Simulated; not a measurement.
## CaF2 (Fluorite, Fm-3m): mode 4 T1u against volume, fitted and tested on a withheld row

System: CaF2 (Fluorite, Fm-3m), 2 F and 1 Ca in the cell. From the study “Phonons of CaF2 (Fluorite, Fm-3m) against volume”.

Method: DFT PBE, scalar-relativistic, plane waves, PAW; PAW set soft_1. Settings shared by all rows: cutoff 420 eV, 8×8×8 k-mesh. These are harmonic frequencies at zero temperature: anharmonic shifts, linewidths and thermal expansion are left out. Only the zone centre was solved, so an instability at another wavevector cannot show here.

Without the LO-TO term; each mode is tracked from rest by its pattern, and modes that stay within 0.3 cm⁻¹ of each other stand once; shape and atoms are relaxed in each cell where symmetry leaves them free.

Results; the value marked ? is withheld:

```csv
volume (Å³/atom),mode 4 T1u (cm⁻¹)
12.553,298.7
12.832,283.8
13.111,269.3
13.39,255.2
13.669,241.6
13.809,234.9
13.948,?
14.227,215.2
14.506,202.5
14.785,189.9
```

What mode 4 T1u should the row at volume = 13.948 Å³/atom hold? Fit a suitable law to the other rows.

**Law.** A mode obeys ln ω = const − γ ln V where its Grüneisen parameter γ is constant; over this range γ drifts, so a cubic in u = ln(V/13.809) is fitted. In symbols, ln ω = c0 + c1 u + c2 u² + c3 u³, with mode 4 T1u in cm⁻¹.

**Fit.** Least squares on 9 rows gives c0 = 5.4591, c1 = -2.81, c2 = -3.8319 and c3 = -8.4533.

```csv
volume (Å³/atom),ln ω,computed,fit,computed − fit
12.553,5.6994,298.7,298.73,-0.03
12.832,5.6483,283.8,283.72,0.08
13.111,5.5958,269.3,269.27,0.03
13.39,5.5420,255.2,255.26,-0.06
13.669,5.4873,241.6,241.61,-0.01
13.809,5.4592,234.9,234.89,0.01
14.227,5.3716,215.2,215.22,-0.02
14.506,5.3107,202.5,202.44,0.06
14.785,5.2465,189.9,189.93,-0.03
```

At u = 0 the slope gives γ = −c1 = 2.81, and γ changes by −2 c2 = 7.66 per unit of ln V.

**Prediction.** At volume = 13.948 Å³/atom, the fit gives ln ω = 5.4306, so the law predicts 228.28 cm⁻¹. The computed value is 228.3 cm⁻¹, within one unit of its last digit of the prediction. The row lies between fitted rows, so this is an interpolation.

Measured cost of this study's runs, whether or not they are used above (PBE, CaF2, 3 atoms, k-mesh 8×8×8, cutoff 420 eV), all on 4 threads of Arm Neoverse V1, shared host:

| run | runs | wall time |
| --- | --- | --- |
| cell relaxation | 2 | 1.5 to 2.7 s each |
| DFPT phonons and Raman tensors | 1 | 76 s |
| SCF | 9 | 0.51 to 0.58 s each |
| DFPT phonons | 9 | 8.8 to 10 s each |

[Logs are printed without paths, hosts, clocks, repeated set-up lines and the standing remarks that a program may print on its own settings, such as how far it seeks lower states.]

[Hosts, paths, dates, database ids (printed as entryN), source tags and the programs' standing remarks are cut or masked in the printed files.]
